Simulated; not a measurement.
# Optical spectrum of GeF4 (model structure), level by level, part 2 of 2

How far do the settings move the optical read-outs of GeF4 (model structure)? The structure is a model built here, which may or may not match a known phase.

DFT, PBE, plane-wave PAW, default files, scalar-relativistic, independent-particle optical response without local fields.

So far. Step 4 (Spin-orbit coupling): The static polarisability hardly moves (0.4815 to 0.4816 Å), the least direct gap goes from 4.68 to 4.66 eV, the onset stays at 4.70 eV and the strongest peak stays at 11.5 eV, at 8.1 times the base run's time. Step 5 (Biaxial strain, x +4.0 %, y +4.0 %): The static polarisability goes from 0.481 to 0.503 Å, the least direct gap goes from 4.68 to 4.33 eV, the onset goes from 4.70 to 4.34 eV and the strongest peak, at 11.5 eV before, now lies at 10.8 eV, at about the same cost.

### Step 6. Another setting tried

In this try the input is made faulty on purpose, to show what that does.

File input.yaml:

```yaml
crystal:
  lattice:
    - [3.8438722143, 0.0, 0.0]
    - [3.8438722143, 3.8438722143, 0.0]
    - [0.0, 0.0, 18.43]
  atoms:
    - { symbol: Ge, position: [0.0, 0.0, 0.5] }
    - { symbol: F, position: [0.5, 0.5, 0.5] }
    - { symbol: F, position: [0.5, 0.0, 0.5] }
    - { symbol: F, position: [0.0, 0.0, 0.5930203843] }
    - { symbol: F, position: [0.0, 0.0, 0.4069796157] }
kpoints:
  mp_grid: { grid: [10, 10, 1] }
scf:
  occupations: { method: fixed }
  max_iter: 60
hamiltonian:
  xc: pbe
  pseudopotentials: { kind: paw }
output:
  optics:
    e_range: [0, 15]
    de: 0.05
    sigma: 0.1
    nscf_kmesh: { grid: [1, 1, 1] }
    bands: { spectra_wanted_up_to: 15 }
    kdotp_interpolation: "off"
```

Run with:

```
> dft run input.yaml --threads 4 --pin off --max-ram 8192MiB --backend cpu --events-out ev --progress --plain --runs-dir out
```

Numbers of over 12 decimals in the logs are rounded to 6 here.

Log:

```text
[...]
Crystal: 5 atoms, lattice volume = 272.310 Å³
Basis set: ecut = 420 eV, 5341 PW (Γ)
Bands: 26, of which v1, the nominal top of the filled ones, is band 21 counted from 1 (20 counted from 0)
Symmetry: 16 space group operations
[...]
k-points: 21 of 100
[...]
SCF iter   1: F=—  HF=-7528.723343 eV  |F-HF|=—  |Δ(HF+E_count)|=         —  Δρ=1.17e-3  dr2=1.49e-3  ethr=1.77e-3  ⟨swp⟩=4.9  Hψ=2133  notcnv=0  defer=52
[...]
SCF iter   9: F=-7528.724794 eV  HF=-7528.724794 eV  |F-HF|=7.28e-12  |Δ(HF+E_count)|=  1.64e-11  Δρ=3.89e-8  dr2=2.43e-12  ethr=1.00e-12  ⟨swp⟩=11.3  Hψ=2110  notcnv=0
SCF 1 converged in 9 iterations: F = -7528.724794 eV  dr2 = 2.43e-12
[...]
NSCF: frozen V_eff on 1 k-points
WARN: output.optics: on 1 of the rows wanted, those up to 15.000 eV, the energy-loss function is not bounded in the bands left out, and is left empty along some axis. In full: what the bands over the 50 summed would add to eps1, eps2 and the energy-loss function is held between a lower and an upper bound (13 Lanczos steps). eps1, eps2 and their loss function (loss_summed_bands) are given on every row as the summed ba [...]
SCF converged after 9 iterations
Free energy (F): -7528.724794 eV
[...]
Internal energy: -7528.724794 eV  (E = F + TS)
E sigma→0 (E₀):  -7528.724794 eV
Fermi energy:    -7.975093 eV
[...]
--- Band table (eV; the first three rows and the last of 21) ---
  k-point 0: bands = [... 17 lower, -8.5399, -8.5399, -8.3022, -8.3022, -3.6251, 1.8404, 1.9001, 2.7531, ... 1 higher]
  k-point 1: bands = [... 17 lower, -8.5379, -8.4479, -8.3390, -8.3022, -3.4905, 1.9460, 1.9960, 2.8552, ... 1 higher]
  k-point 2: bands = [... 17 lower, -8.5323, -8.4353, -8.3020, -8.2740, -3.0983, 2.2537, 2.2834, 3.1487, ... 1 higher]
  k-point 20: bands = [... 17 lower, -8.9237, -8.7933, -7.9751, -7.9751, 0.5797, 1.3960, 1.3960, 4.9769, ... 1 higher]
```

Wall time 3.2 s (4 threads of Intel Xeon Platinum 8375C at 2.90GHz (Ice Lake), shared host); peak memory 0.66 GiB.

The run finished. A setting was moved off its sound value on purpose, so it serves as a test and not as the result.

The fault put into the input: one k-point with the interpolation off (output.optics.kdotp_interpolation = "off" and output.optics.nscf_kmesh.grid = [1, 1, 1]).

The base run's input doesn't have this fault.

The static polarisability goes from 0.481 to 0.681 Å and the least direct gap stays at 4.68 eV, in 17 % of the base run's time.

The runs together. Absorbance of the free sheet against photon energy; read off at these points:

```
photon energy (eV)  sound run (%)  this run (%)
              4.00              0             0
              4.50        0.00499         0.979
              4.70          0.521          18.3
              5.00          0.776        7.5e-4
              5.50          0.679             0
              5.90           1.16          19.7
              6.00           1.48          6.33
              6.50           1.55             -
              7.00           1.55             -
              7.50           1.28             -
              8.00           1.35             -
              8.20           3.18             -
              8.50           1.12             -
              9.00          0.417             -
              9.50          0.153             -
             10.00           2.38             -
             10.50           5.17             -
             10.75           6.20             -
             11.00           4.97             -
             11.50           6.43             -
             12.00           3.60             -
             12.25           4.89             -
             12.50           4.09             -
             13.00           3.89             -
             13.50           5.67             -
             14.00           3.31             -
             14.50           3.22             -
             15.00           3.65             -
```

### Step 7. Sum at the mesh points, 13×13×1

Without k·p interpolation the sum runs over the mesh points alone, as most programs do it; it is cheaper and noisier.

Edit input.yaml of step 6 so:

```diff
@@ -15,3 +15,2 @@
   occupations: { method: fixed }
-  max_iter: 60
 hamiltonian:
@@ -24,4 +23,4 @@
     sigma: 0.1
-    nscf_kmesh: { grid: [1, 1, 1] }
+    nscf_kmesh: { grid: [13, 13, 1] }
+    kdotp_interpolation: "off"
     bands: { spectra_wanted_up_to: 15 }
-    kdotp_interpolation: "off"
```

Log:

```text
[...]
Crystal: 5 atoms, lattice volume = 272.310 Å³
Basis set: ecut = 420 eV, 5341 PW (Γ)
Bands: 26, of which v1, the nominal top of the filled ones, is band 21 counted from 1 (20 counted from 0)
[...]
k-points: 21 of 100
[...]
SCF 1 converged in 9 iterations: F = -7528.724794 eV  dr2 = 2.43e-12
[...]
SCF converged after 9 iterations
Free energy (F): -7528.724794 eV
[...]
Fermi energy:    -7.975093 eV
[...]
(head of the table of spectra)
# eps_inf(xx yy zz) = 1.328311 1.328311 1.374288
# eps_inf_bands = all
# eps_inf_summed_bands(xx yy zz) = 1.264089 1.264089 1.313198
# eps_inf_completed(xx yy zz) = 1.328311 1.328311 1.374288
# k_sum = mesh_points (output.optics.kdotp_interpolation: off)
# eps_inf_relative_error = 0.0019
# f_sum_n_eff(xx yy zz) = 9.421340 9.421340 9.957259 of n_electrons = 42.000000
# f_sum_n_eff_momentum_only(xx yy zz) = 8.975557 8.975557 9.650684
# n_bands = 50
# n_bands_set_by = photon_energy
# valid_up_to_ev = 19.360996
# evaluated_top_ev = 46.350000
# all_electron_strengths = true
# band_completion = completed
# lanczos_steps = 10
# wanted_up_to_ev = 15.000000
```

The job ended after 12 s (4 threads; peak memory 0.87 GiB).

This step gave:

| Property | Result |
| --- | --- |
| static polarisability along x | 0.4815 Å |
| least direct gap on the mesh | 4.677 eV |
| bands summed | 50 |
| spectra valid up to | 19.36 eV |
| electrons in the f-sum | 9.421 |

The sum runs over mesh points 0.18 Å⁻¹ apart with no interpolation, so peaks are partly noise of the mesh and static values carry its error.

The absorbance of the free sheet has structure finer than the step of the table below, so its rows give means over 0.5 eV, whole bins alone (the curve runs from 0 to 15 eV). Peaks (eV: height): base run 8.20: 3.18, 10.75: 6.20, 11.50: 6.43, 12.25: 4.89, 13.50: 5.67; sum at the mesh points, 13×13×1 10.50: 5.90, 10.85: 6.33, 11.55: 7.23, 12.20: 5.93, 13.20: 6.13, 13.70: 5.74, 14.60: 4.26.

The runs together. Table of absorbance of the free sheet by photon energy; means over each step:

```
photon energy (eV)  base run (%)  sum at the mesh points, 13×13×1 (%)
               4.0             0                                    0
               4.5         0.131                                0.130
               5.0         0.765                                0.766
               5.5         0.682                                0.665
               6.0          1.29                                 1.32
               6.5          1.57                                 1.64
               7.0          1.58                                 1.59
               7.5          1.29                                 1.25
               8.0          1.87                                 1.81
               8.5          1.31                                 1.31
               9.0         0.435                                0.444
               9.5         0.157                                0.161
              10.0          2.25                                 2.27
              10.5          5.19                                 5.02
              11.0          5.25                                 5.35
              11.5          5.62                                 5.62
              12.0          4.18                                 4.22
              12.5          4.15                                 4.08
              13.0          4.09                                 4.44
              13.5          5.08                                 4.84
              14.0          3.58                                 3.21
              14.5          3.32                                 3.77
```

The static polarisability hardly moves (0.4815 to 0.4815 Å) and the least direct gap stays at 4.68 eV, in 60 % of the base run's time.

### Step 8. Functional LDA

The cell stays as it is, so only the potential changes with the functional.

This step: DFT, LDA, plane-wave PAW, default files, scalar-relativistic, independent-particle optical response without local fields.

Edit input.yaml of step 7 so:

```diff
@@ -16,3 +16,3 @@
 hamiltonian:
-  xc: pbe
+  xc: lda
   pseudopotentials: { kind: paw }
@@ -23,4 +23,3 @@
     sigma: 0.1
-    nscf_kmesh: { grid: [13, 13, 1] }
-    kdotp_interpolation: "off"
+    nscf_kmesh: { grid: [14, 14, 1] }
     bands: { spectra_wanted_up_to: 15 }
```

Log:

```text
[...]
Crystal: 5 atoms, lattice volume = 272.310 Å³
Basis set: ecut = 420 eV, 5341 PW (Γ)
Bands: 26, of which v1, the nominal top of the filled ones, is band 21 counted from 1 (20 counted from 0)
[...]
k-points: 21 of 100
[...]
SCF 1 converged in 9 iterations: F = -7390.825964 eV  dr2 = 7.65e-12
[...]
SCF converged after 9 iterations
Free energy (F): -7390.825964 eV
[...]
Fermi energy:    -8.268889 eV
[...]
(head of the table of spectra)
# eps_inf(xx yy zz) = 1.340294 1.340294 1.386578
# eps_inf_bands = all
# eps_inf_summed_bands(xx yy zz) = 1.277430 1.277430 1.327054
# eps_inf_completed(xx yy zz) = 1.340294 1.340294 1.386578
# k_sum = mesh_cells
# eps2_relative_error = 0.0008
# eps_inf_relative_error = 0.0069
# f_sum_n_eff(xx yy zz) = 9.721143 9.721143 10.273516 of n_electrons = 42.000000
# f_sum_n_eff_momentum_only(xx yy zz) = 9.292591 9.292591 9.991736
# n_bands = 50
# n_bands_set_by = photon_energy
# valid_up_to_ev = 19.461601
# evaluated_top_ev = 46.700000
# all_electron_strengths = true
# band_completion = completed
# lanczos_steps = 10
# wanted_up_to_ev = 15.000000
# change_inside_cells = 0.0016 (estimated)
```

Wall time 21 s (4 threads); peak memory 1.2 GiB.

Read-outs, printed or worked out from the files:

```
static polarisability along x                         : 0.4991 Å
onset (0.5 % absorbance, or the direct gap if higher) : 4.534 eV
strongest absorbance peak                             : 11.28 eV
peak absorbance                                       : 6.704 %
least direct gap on the mesh                          : 4.516 eV
spectra valid up to                                   : 19.46 eV
program's estimate of the k-sum error in Im epsilon   : 0.08 %
electrons in the f-sum                                : 9.721
```

The absorbance of the free sheet has structure finer than the step of the table below, so its rows give means over 0.5 eV, whole bins alone (the curve runs from 0 to 15 eV). Peaks (eV: height): base run 8.20: 3.18, 10.75: 6.20, 11.50: 6.43, 12.25: 4.89, 13.50: 5.67; functional LDA 8.10: 3.26, 10.65: 6.34, 11.30: 6.67, 13.65: 5.40.

The runs together. The absorbance of the free sheet by photon energy; means over each step:

```
photon energy (eV)  base run (%)  functional LDA (%)
               4.0             0                   0
               4.5         0.131               0.385
               5.0         0.765               0.743
               5.5         0.682               0.730
               6.0          1.29                1.50
               6.5          1.57                1.68
               7.0          1.58                1.42
               7.5          1.29                1.24
               8.0          1.87                2.11
               8.5          1.31               0.956
               9.0         0.435               0.333
               9.5         0.157               0.112
              10.0          2.25                3.29
              10.5          5.19                5.52
              11.0          5.25                5.78
              11.5          5.62                5.31
              12.0          4.18                4.78
              12.5          4.15                3.97
              13.0          4.09                4.10
              13.5          5.08                4.60
              14.0          3.58                3.76
              14.5          3.32                3.33
```

The static polarisability goes from 0.481 to 0.499 Å, the least direct gap goes from 4.68 to 4.52 eV, the onset goes from 4.70 to 4.53 eV and the strongest peak goes from 11.5 to 11.3 eV, at about the same cost.

### Step 9. Cost and result

Missteps, static runs and runs along another axis are left out of this table.

Times are for 4 threads of Intel Xeon Platinum 8375C at 2.90GHz (Ice Lake), shared host. Results by setting:

```
no.                                                run  static polarisability along x (Å)  least direct gap on the mesh (eV)     time  memory (GiB)
  1                                           spectrum                             0.4815                              4.677     19 s           1.2
  2                                spin-orbit coupling                             0.4816                              4.660  2.6 min           2.9
  3                 biaxial strain, x +4.0 %, y +4.0 %                             0.5026                              4.328     22 s           1.2
  4  sum at the mesh points, 13×13×1 (k not converged)                             0.4815                              4.677     12 s          0.87
  5                                     functional LDA                             0.4991                              4.516     21 s           1.2
```

### Step 10. Outcome

| Quantity | Value |
| --- | --- |
| static polarisability along x | 0.481 Å |
| onset (0.5 % absorbance, or the direct gap if higher) | 4.70 eV |
| strongest absorbance peak | 11.5 eV |
| peak absorbance | 6.45 % |

In words: The static polarisability, missteps apart, moves most in “biaxial strain, x +4.0 %, y +4.0 %” (+4 %) and “functional LDA” (+4 %). It changes by under 1 % in “spin-orbit coupling” and “sum at the mesh points, 13×13×1”. In the base run the highest peak of the absorbance is 6.4 % of normally incident light, at 11.48 eV (E ∥ x, up to 15 eV). Across the runs of step 9 the static polarisability along x runs from 0.481 Å (spectrum) to 0.503 Å (biaxial strain, x +4.0 %, y +4.0 %), while the wall time spans a factor of 13. Excitons and phonon-assisted transitions are missing, and so are local fields; PBE gaps are as a rule too small, which pulls the onset down and the polarisability up. In the base run ε includes the program's bounded estimate of what the bands above those summed add. In the base run the cell is 18.4 Å high, and the in-plane polarisability is (ε − 1) times that height over 4π; a run in another cell uses its own height.

[Logs are printed without paths, hosts, clocks, repeated set-up lines and the standing remarks that a program may print on its own settings, such as how far it seeks lower states.]

[Hosts, paths, dates, database ids (printed as entryN), source tags and the programs' standing remarks are cut or masked in the printed files.]
